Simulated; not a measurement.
# Lattice dynamics of SmScO3 (Pnma), part 3 of 3

How does SmScO3 (Pnma) vibrate, and is this structure a minimum?

DFT PBEsol+U, scalar-relativistic, plane waves, PAW; PAW set soft_1.

So far, magnetization (μB): step 2 (a magnetic order at the starting cell, magnetic order ferromagnetic) 20.0; step 7 (bringing the structure to rest) 20. The relaxed cell has a, b, c = 5.745, 7.919, 5.515 Å (conventional setting).

In doubt: a part-filled 4f shell, where there is one, can sit in one of many states (step 9), so energies may not be the lowest and differences between runs may mislead; derivatives with an open 4f shell can jump between states (step 9), which bears on forces and vibrations.

## Step 9: Modes at Γ

The zone centre is the only wavevector solved here; it holds the modes that light can see, as far as symmetry allows. The response to a homogeneous field gives the Born charges and the dielectric tensor.

File input.yaml:

```yaml
crystal:
  lattice:
    - [5.744897923, 0.0, 0.0]
    - [0.0, 7.918940416, 0.0]
    - [0.0, 0.0, 5.5150661786]
  atoms:
    - { symbol: Sm, position: [0.9437633473, 0.25, 0.0148984048], spin: 5.35 }
    - { symbol: Sm, position: [0.0562366527, 0.75, 0.9851015952], spin: 5.35 }
    - { symbol: Sm, position: [0.5562366527, 0.75, 0.5148984048], spin: 5.35 }
    - { symbol: Sm, position: [0.4437633473, 0.25, 0.4851015952], spin: 5.35 }
    - { symbol: Sc, position: [0.5, 0.0, 0.0] }
    - { symbol: Sc, position: [0.5, 0.5, 0.0] }
    - { symbol: Sc, position: [0.0, 0.0, 0.5] }
    - { symbol: Sc, position: [0.0, 0.5, 0.5] }
    - { symbol: O, position: [0.3040141574, 0.9404478808, 0.6945138874] }
    - { symbol: O, position: [0.6959858426, 0.4404478808, 0.3054861126] }
    - { symbol: O, position: [0.1959858426, 0.0595521192, 0.1945138874] }
    - { symbol: O, position: [0.8040141574, 0.5595521192, 0.8054861126] }
    - { symbol: O, position: [0.6959858426, 0.0595521192, 0.3054861126] }
    - { symbol: O, position: [0.3040141574, 0.5595521192, 0.6945138874] }
    - { symbol: O, position: [0.8040141574, 0.9404478808, 0.8054861126] }
    - { symbol: O, position: [0.1959858426, 0.4404478808, 0.1945138874] }
    - { symbol: O, position: [0.5445801542, 0.25, 0.8854161719] }
    - { symbol: O, position: [0.4554198458, 0.75, 0.1145838281] }
    - { symbol: O, position: [0.9554198458, 0.75, 0.3854161719] }
    - { symbol: O, position: [0.0445801542, 0.25, 0.6145838281] }
kpoints:
  mp_grid: { grid: [4, 4, 4] }
hamiltonian:
  xc: pbesol
  hubbard:
    sites: [{ species: Sm, l: f, u_eff: 6.0 }]
    projectors: ortho-atomic
  pseudopotentials: { kind: paw, paw: { folder: soft_1 }, xc_functional: pbe }
scf:
  occupations: { method: gaussian, width: 0.02 }
  convergence: { dr2_threshold: 1.0e-10 }
output:
  eigenvalues: true
  populations: true
magnetization:
  spin_polarized: true
phonons:
  method: dfpt
  dielectric: true
  rigid_motions: translations
```

Started as:

```sh
> dft run input.yaml --threads 16 --pin off --max-ram 61440MiB --backend cuda --events-out ev --progress --plain --runs-dir out
```

Numbers of over 12 decimals in the logs are rounded to 6 here.

Log:

```text
[...]
Crystal: 20 atoms, lattice volume = 250.900 Å³
Basis set: ecut = 420 eV, 4907 PW (Γ), exchange–correlation on 80×108×80 points (8 copies of the dense FFT grid, shifted against one another)
Bands: 132, of which v1, the nominal top of the filled ones, is band 90 counted from 1 (89 counted from 0)
Symmetry: 8 space group operations
[...]
k-points: 27 of 64
[...]
SCF 1 converged in 24 iterations: F = -47789.869322 eV  dr2 = 1.58e-11
[...]
Starting moments: Σ|m| = 21.4 μB on 4 of 20 sites; this step starts from the density that it was given
[...]
Symmetry: 4 space group operations
k-points: 27 of 64 (time reversal used)
[...]
a single point of the input's cell can leave the moments in the input for a lower state (scf.lower_state_search): this run first made a single point of its cell. This run's own SCFs start from the density of the state that the single point found, with the moments in the input. The single point stayed on the moments in the input.
[...]
Bands: 121, of which v1, the nominal top of the filled ones, is band 90 counted from 1 (89 counted from 0)
[...]
Stability of the state it starts from, as read at its close in the collinear treatment: not read negative (Ritz values of 1 − χ₀K, real part plus size of imaginary part, from 0.0061 to 0.0061, by its mixing steps under the symmetry group of the SCF that read it); nothing settles its magnetic order
[...]
iter 1 solved again at ethr=1.45e-9 eV; its pass at ethr=3.10e-3 eV (dr2=2.61e-6 eV) is discarded
SCF iter   1: F=—  HF=-47789.869254 eV  |F-HF|=—  |Δ(HF+E_count)|=         —  Δρ=7.59e-8 (↑7.59e-8 ↓6.02e-8)  dr2=2.89e-11  dr2_m=1.75e-12  M=20.000 μB ∫|m|=20.599 μB  β_m=0.30  ethr=1.45e-9  ⟨swp⟩=5.8  Hψ=68189  notcnv=0
[...]
SCF 2 converged in 2 iterations: F = -47789.869322 eV  dr2 = 1.04e-11
[...]
SCF 1 converged in 25 iterations: F = -47789.610650 eV  dr2 = 1.38e-11
[...]
SCF converged after 2 iterations
[...]
125.88      1             0.0000
        150.93      1             0.0000
        151.42      1             0.0000
        162.52      1            34.7144
        165.52      1             2.0111
        186.96      1             0.1417
        189.30      1            27.5704
        200.83      1             0.0000
        220.59      1             0.0000
        228.74      1             0.0000
        233.02      1             7.0874
        237.39      1             0.0000
        266.47      1             0.0000
        270.52      1            36.0041
        273.63      1            26.5510
        282.69      1             0.0000
        288.34      1             0.0072
        303.64      1             0.8583
        305.54      1             0.0000
        318.30      1            13.3718
        321.23      1             0.0000
        332.68      1            63.6015
        334.42      1             0.0000
        345.50      1             0.4568
        349.42      1             8.5711
        361.21      1             0.0000
        365.09      1             0.0000
        368.62      1            60.8275
        398.55      1             0.0000
        399.13      1            18.5467
        417.97      1            15.8091
        426.22      1             0.0000
        432.38      1             0.0000
        433.38      1             0.0000
        444.62      1             7.7206
        445.66      1             0.0000
        456.60      1             0.0090
        465.62      1             0.0946
        471.86      1             0.0000
        472.39      1            24.0569
[...]
optical modes at Γ + LO–TO along q̂ = [0.0000, 0.0000, 1.0000]:
      ω (cm⁻¹)  modes    IR ((D/Å)²/amu)
[...]
472.39      1            24.0569
        476.10      1            23.7806
        477.57      1             0.0000
        482.66      1             0.0000
        484.55      1             0.0000
        490.32      1             7.9269
        507.78      1             0.0000
        532.35      1             2.4903
        605.98      1             0.0000
        640.69      1             0.0000
        650.64      1           166.4149
        656.69      1             0.0000
--- Löwdin populations: 20 sites ---
  site symbol       q [e]    m [muB]
     0     Sm     15.0919     5.0594
     1     Sm     15.0919     5.0594
     2     Sm     15.0919     5.0594
     3     Sm     15.0919     5.0594
     4     Sc      9.9421     0.0048
     5     Sc      9.9421     0.0048
     6     Sc      9.9421     0.0048
     7     Sc      9.9421     0.0048
     8      O      6.6200    -0.0257
     9      O      6.6200    -0.0257
    10      O      6.6200    -0.0257
    11      O      6.6200    -0.0257
    12      O      6.6200    -0.0257
    13      O      6.6200    -0.0257
    14      O      6.6200    -0.0257
    15      O      6.6200    -0.0257
    16      O      6.6090    -0.0184
    17      O      6.6090    -0.0184
    18      O      6.6090    -0.0184
    19      O      6.6090    -0.0184
  spilling = 0.002599 (of n_electrons = 180.000000)
```

It took 2.6 min on 1 × NVIDIA GB200 with 16 threads of Arm Neoverse V2, shared host; peak memory 13 GiB; 25 min of CPU time.

Numbers from this step:

```yaml
sum_rule_residual_before_enforcement: 4.59e-5 eV/Å²
miss_of_the_charge_sum_rule: 0.002191 e
estimated_error_of_the_dielectric_tensor: 0.01826
estimated_error_of_the_born_charges: 0.08306 e
point_group: mmm
highest_optical_mode_at_the_zone_centre_no_lo_to_term: 656.7 cm⁻¹
lowest_optical_zone_centre_mode: 79.56 cm⁻¹
mean_high_frequency_dielectric_constant: 5.049
largest_born_charge_third_of_the_trace: 4.067 e
mean_static_dielectric_constant: 29.78
top_of_the_zone_centre_spectrum_with_the_field: 656.7 cm⁻¹
```

Without the LO-TO term. Patterns of degenerate modes are one choice out of their space. The modes at Γ (shares of kinetic energy by element, %); the lowest 24 and highest 6 of 60:

| mode | frequency (cm⁻¹) | symmetry | Sm % | Sc % | O % |
| --- | --- | --- | --- | --- | --- |
| 1 | 0.0 | acoustic | 62 | 18 | 20 |
| 2 | 0.0 | acoustic | 62 | 18 | 20 |
| 3 | 0.0 | acoustic | 62 | 18 | 20 |
| 4 | 79.6 | Au | 77 | 6 | 18 |
| 5 | 98.0 | B3u | 82 | 13 | 6 |
| 6 | 105.9 | B3g | 90 | 0 | 10 |
| 7 | 108.1 | B1u | 85 | 12 | 4 |
| 8 | 110.0 | B2u | 22 | 10 | 69 |
| 9 | 110.8 | Ag | 97 | 0 | 3 |
| 10 | 115.2 | B2g | 97 | 0 | 3 |
| 11 | 122.0 | Ag | 75 | 0 | 25 |
| 12 | 125.9 | B1g | 76 | 0 | 24 |
| 13 | 150.9 | Au | 21 | 21 | 58 |
| 14 | 151.4 | B2g | 98 | 0 | 2 |
| 15 | 162.5 | B1u | 28 | 15 | 58 |
| 16 | 186.0 | B2u | 8 | 78 | 14 |
| 17 | 189.3 | B3u | 33 | 23 | 44 |
| 18 | 200.8 | B1g | 16 | 0 | 84 |
| 19 | 220.6 | Au | 0 | 87 | 13 |
| 20 | 228.7 | Ag | 25 | 0 | 75 |
| 21 | 233.0 | B3u | 6 | 50 | 44 |
| 22 | 237.4 | Au | 0 | 61 | 39 |
| 23 | 266.5 | B2g | 2 | 0 | 98 |
| 24 | 270.5 | B1u | 5 | 60 | 35 |
| 55 | 507.8 | B2g | 0 | 0 | 100 |
| 56 | 510.4 | B1u | 1 | 4 | 94 |
| 57 | 532.4 | B3u | 1 | 30 | 69 |
| 58 | 606.0 | B1g | 2 | 0 | 98 |
| 59 | 640.7 | B2g | 0 | 0 | 100 |
| 60 | 656.7 | B3g | 0 | 0 | 100 |

Displacements in mode 4 (79.6 cm⁻¹), the largest set to 1:
```
Sm1  0.00 -1.00  0.00
Sm2  0.00 -1.00  0.00
Sm3  0.00  1.00  0.00
Sm4  0.00  1.00  0.00
Sc5 -0.15 -0.05  0.47
Sc6  0.15 -0.05 -0.47
Sc7  0.15  0.05  0.47
Sc8 -0.15  0.05 -0.47
O9  -0.38 -0.36  0.88
O10  0.38 -0.36 -0.88
O11  0.38  0.36  0.88
O12 -0.38  0.36 -0.88
O13 -0.38 -0.36  0.88
O14  0.38 -0.36 -0.88
O15  0.38  0.36  0.88
O16 -0.38  0.36 -0.88
```

Displacements in mode 19 (220.6 cm⁻¹), the largest set to 1:
```
Sm1  0.00 -0.04  0.00
Sm2  0.00 -0.04  0.00
Sm3  0.00  0.04  0.00
Sm4  0.00  0.04  0.00
Sc5  0.17 -1.00 -0.01
Sc6 -0.17 -1.00  0.01
Sc7 -0.17  1.00 -0.01
Sc8  0.17  1.00  0.01
O9   0.02  0.22 -0.18
O10 -0.02  0.22  0.18
O11 -0.02 -0.22 -0.18
O12  0.02 -0.22  0.18
O13  0.02  0.22 -0.18
O14 -0.02  0.22  0.18
O15 -0.02 -0.22 -0.18
O16  0.02 -0.22  0.18
```

Optical modes at the zone centre, without and with the macroscopic field of the longitudinal modes; each column is sorted by frequency, so a row need not hold one and the same mode. Modes with and without the field, by row, the first 40 of 57 rows:

| rank among optical modes | no field (cm⁻¹) | q along (1, 0, 0) (cm⁻¹) | q along (0, 1, 0) (cm⁻¹) | q along (0, 0, 1) (cm⁻¹) |
| --- | --- | --- | --- | --- |
| 1 | 79.6 | 79.6 | 79.6 | 79.6 |
| 2 | 98 | 99.4 | 98 | 98 |
| 3 | 105.9 | 105.9 | 105.9 | 105.9 |
| 4 | 108.1 | 108.1 | 108.1 | 109.2 |
| 5 | 110 | 110 | 110.8 | 110 |
| 6 | 110.8 | 110.8 | 115.2 | 110.8 |
| 7 | 115.2 | 115.2 | 122 | 115.2 |
| 8 | 122 | 122 | 125.9 | 122 |
| 9 | 125.9 | 125.9 | 150.9 | 125.9 |
| 10 | 150.9 | 150.9 | 151.4 | 150.9 |
| 11 | 151.4 | 151.4 | 162.5 | 151.4 |
| 12 | 162.5 | 162.5 | 165.5 | 186 |
| 13 | 186 | 186 | 187 | 189.3 |
| 14 | 189.3 | 200.8 | 189.3 | 198.3 |
| 15 | 200.8 | 209.4 | 200.8 | 200.8 |
| 16 | 220.6 | 220.6 | 220.6 | 220.6 |
| 17 | 228.7 | 228.7 | 228.7 | 228.7 |
| 18 | 233 | 237.4 | 233 | 233 |
| 19 | 237.4 | 239.2 | 237.4 | 237.4 |
| 20 | 266.5 | 266.5 | 266.5 | 266.5 |
| 21 | 270.5 | 270.5 | 270.5 | 273.6 |
| 22 | 273.6 | 282.7 | 273.6 | 282.7 |
| 23 | 282.7 | 283.9 | 282.7 | 283.9 |
| 24 | 283.9 | 288.3 | 288.3 | 288.3 |
| 25 | 288.3 | 290.5 | 303.6 | 295.4 |
| 26 | 305.5 | 305.5 | 305.5 | 305.5 |
| 27 | 318.3 | 318.3 | 318.3 | 321.2 |
| 28 | 321.2 | 321.2 | 321.2 | 329.5 |
| 29 | 331.7 | 331.7 | 332.7 | 331.7 |
| 30 | 332.7 | 334.4 | 334.4 | 332.7 |
| 31 | 334.4 | 347.4 | 345.5 | 334.4 |
| 32 | 349.4 | 360 | 349.4 | 349.4 |
| 33 | 360 | 361.2 | 361.2 | 360 |
| 34 | 361.2 | 365.1 | 365.1 | 361.2 |
| 35 | 365.1 | 368.6 | 368.6 | 365.1 |
| 36 | 368.6 | 398.6 | 398.6 | 392.6 |
| 37 | 398.6 | 399.1 | 399.1 | 398.6 |
| 38 | 399.1 | 400.5 | 418 | 418 |
| 39 | 418 | 426.2 | 426.2 | 426.2 |
| 40 | 426.2 | 432.4 | 432.4 | 432.4 |

Born charge (rows field, columns displacement) (e), principal values of the symmetric part by kind of site:

| atom | atoms with these values | low | middle | high | mean |
| --- | --- | --- | --- | --- | --- |
| Sm1 | 4 | 3.78 | 3.85 | 4.35 | 3.99 |
| Sc5 | 4 | 3.79 | 4.17 | 4.24 | 4.07 |
| O9 | 8 | -3.28 | -2.53 | -2.19 | -2.67 |
| O17 | 4 | -3.18 | -2.97 | -2.01 | -2.72 |

In full for O9:

```
-2.95  0.21 -0.41
 0.25 -2.31 -0.03
-0.37 -0.01 -2.75
```

High-frequency dielectric tensor:

```
5.06 0.00 0.00
0.00 4.97 0.00
0.00 0.00 5.12
```

Static dielectric tensor (ions relaxed, fixed cell):

```
23.72  0.00  0.00
 0.00 38.03  0.00
 0.00  0.00 27.60
```

Transverse modes. Infrared lines, with heights relative to the strongest:

| position (cm⁻¹) | lines merged | relative intensity |
| --- | --- | --- |
| 98 | 1 | 1.3 |
| 108 | 1 | 1.6 |
| 110 | 1 | 52 |
| 162 | 1 | 55 |
| 186 | 1 | 0.5 |
| 189 | 1 | 43 |
| 233 | 1 | 11 |
| 270 | 1 | 57 |
| 274 | 1 | 42 |
| 284 | 1 | 57 |
| 318 | 1 | 21 |
| 332 | 1 | 49 |
| 333 | 1 | 100 |
| 349 | 1 | 13 |
| 360 | 1 | 60 |
| 369 | 1 | 96 |
| 399 | 2 | 29 |
| 418 | 1 | 25 |
| 466 | 1 | 0.1 |
| 472 | 2 | 38 |
| 476 | 1 | 37 |
| 510 | 1 | 22 |
| 532 | 1 | 3.9 |

Before it was imposed, the acoustic sum rule was missed by 4.6e-5 eV/Å² and the charge sum rule by 0.0022 e. Small misses are needed for a sound result but don't prove that mesh and cutoff are converged. The lowest optical mode is real, 79.6 cm⁻¹.

## Step 10: Isotope substitution

An isotope changes the mass and not the force constants, so no new electronic calculation is needed; the shifts show which modes move this element.

The same force constants with the mass of O changed from 15.999 to 17.999 u (phonopy, no LO-TO term). Both lists are sorted by frequency; levels can cross, so a row need not hold one and the same mode. Modes under 3 cm⁻¹ are left out. Isotope shifts, by row, the first 40 of 57 rows:

| q | rank | natural mass (cm⁻¹) | changed mass (cm⁻¹) |
| --- | --- | --- | --- |
| 0 0 0 | 4 | 79.56 | 78.68 |
| 0 0 0 | 5 | 98 | 97.64 |
| 0 0 0 | 6 | 105.9 | 105.3 |
| 0 0 0 | 7 | 108.1 | 105.6 |
| 0 0 0 | 8 | 110 | 107.8 |
| 0 0 0 | 9 | 110.8 | 110.6 |
| 0 0 0 | 10 | 115.2 | 115 |
| 0 0 0 | 11 | 122 | 120.1 |
| 0 0 0 | 12 | 125.9 | 124 |
| 0 0 0 | 13 | 150.9 | 145.8 |
| 0 0 0 | 14 | 151.4 | 151.2 |
| 0 0 0 | 15 | 162.5 | 156.9 |
| 0 0 0 | 16 | 186 | 184.1 |
| 0 0 0 | 17 | 189.3 | 184.3 |
| 0 0 0 | 18 | 200.8 | 191.3 |
| 0 0 0 | 19 | 220.6 | 218.8 |
| 0 0 0 | 20 | 228.7 | 219.1 |
| 0 0 0 | 21 | 233 | 226.8 |
| 0 0 0 | 22 | 237.4 | 232.1 |
| 0 0 0 | 23 | 266.5 | 251.6 |
| 0 0 0 | 24 | 270.5 | 261.6 |
| 0 0 0 | 25 | 273.6 | 264.8 |
| 0 0 0 | 26 | 282.7 | 268.2 |
| 0 0 0 | 27 | 283.9 | 277.7 |
| 0 0 0 | 28 | 288.3 | 280.1 |
| 0 0 0 | 29 | 305.5 | 288.1 |
| 0 0 0 | 30 | 318.3 | 308 |
| 0 0 0 | 31 | 321.2 | 309.5 |
| 0 0 0 | 32 | 331.7 | 315.6 |
| 0 0 0 | 33 | 332.7 | 318.8 |
| 0 0 0 | 34 | 334.4 | 324.6 |
| 0 0 0 | 35 | 349.4 | 338.8 |
| 0 0 0 | 36 | 360 | 345.5 |
| 0 0 0 | 37 | 361.2 | 356 |
| 0 0 0 | 38 | 365.1 | 356.2 |
| 0 0 0 | 39 | 368.6 | 360.1 |
| 0 0 0 | 40 | 398.6 | 376.1 |
| 0 0 0 | 41 | 399.1 | 391.9 |
| 0 0 0 | 42 | 418 | 401.9 |
| 0 0 0 | 43 | 426.2 | 406.1 |

A mode of this element alone would shift by -5.72 %. The highest zone-centre frequency without the field goes from 656.7 to 619.1 cm⁻¹ (-5.7 %). The product of the frequency ratios over all optical modes at Γ is 0.124; the product rule, (m/m′)^(3k/2) (M′/M)^(3/2) with k = 12 such atoms and M the mass of the cell, gives 0.124.

## Step 11: What came out

```json
{
 "space group after relaxation (within 0.01 Å)": "Pnma",
 "volume per atom": "12.5 Å³",
 "gap on the k-mesh": "2.48 eV",
 "highest optical mode at the zone centre (no LO-TO term)": "657 cm⁻¹",
 "top of the zone-centre spectrum with the field": "657 cm⁻¹",
 "lowest optical zone-centre mode": "79.6 cm⁻¹",
 "mean high-frequency dielectric constant": "5.05",
 "mean static dielectric constant": "29.8",
 "largest Born charge (third of the trace)": "4.07 e",
 "imaginary modes at Γ (the only wavevector solved)": "none",
 "net magnetic moment of the cell as run": "20 μB"
}
```

In words: The structure is stable against zone-centre distortions, since no mode there is imaginary; other wavevectors were not solved, so zone-boundary instabilities are untested. Without the field, the optical modes at Γ span 80 to 657 cm⁻¹. No dispersion was computed. The highest mode in this list at Γ, 656.7 cm⁻¹, is mostly motion of O (100 % of the kinetic energy). The macroscopic field leaves the top of the zone-centre spectrum where it is. Lattice motion raises the mean dielectric constant from 5.049 to 29.78. The strongest infrared line is at 333 cm⁻¹. The magnetic state is the one that the run reached from its starting moments; a lower one was not ruled out. Spin-orbit coupling is left out, which can matter for the heavy elements here. The PAW files were made for PBE and serve the other functionals too. These are harmonic frequencies at zero temperature: anharmonic shifts, linewidths and thermal expansion are left out.

[Logs are printed without paths, hosts, clocks, repeated set-up lines and the standing remarks that a program may print on its own settings, such as how far it seeks lower states.]

[Hosts, paths, dates, database ids (printed as entryN), source tags and the programs' standing remarks are cut or masked in the printed files.]
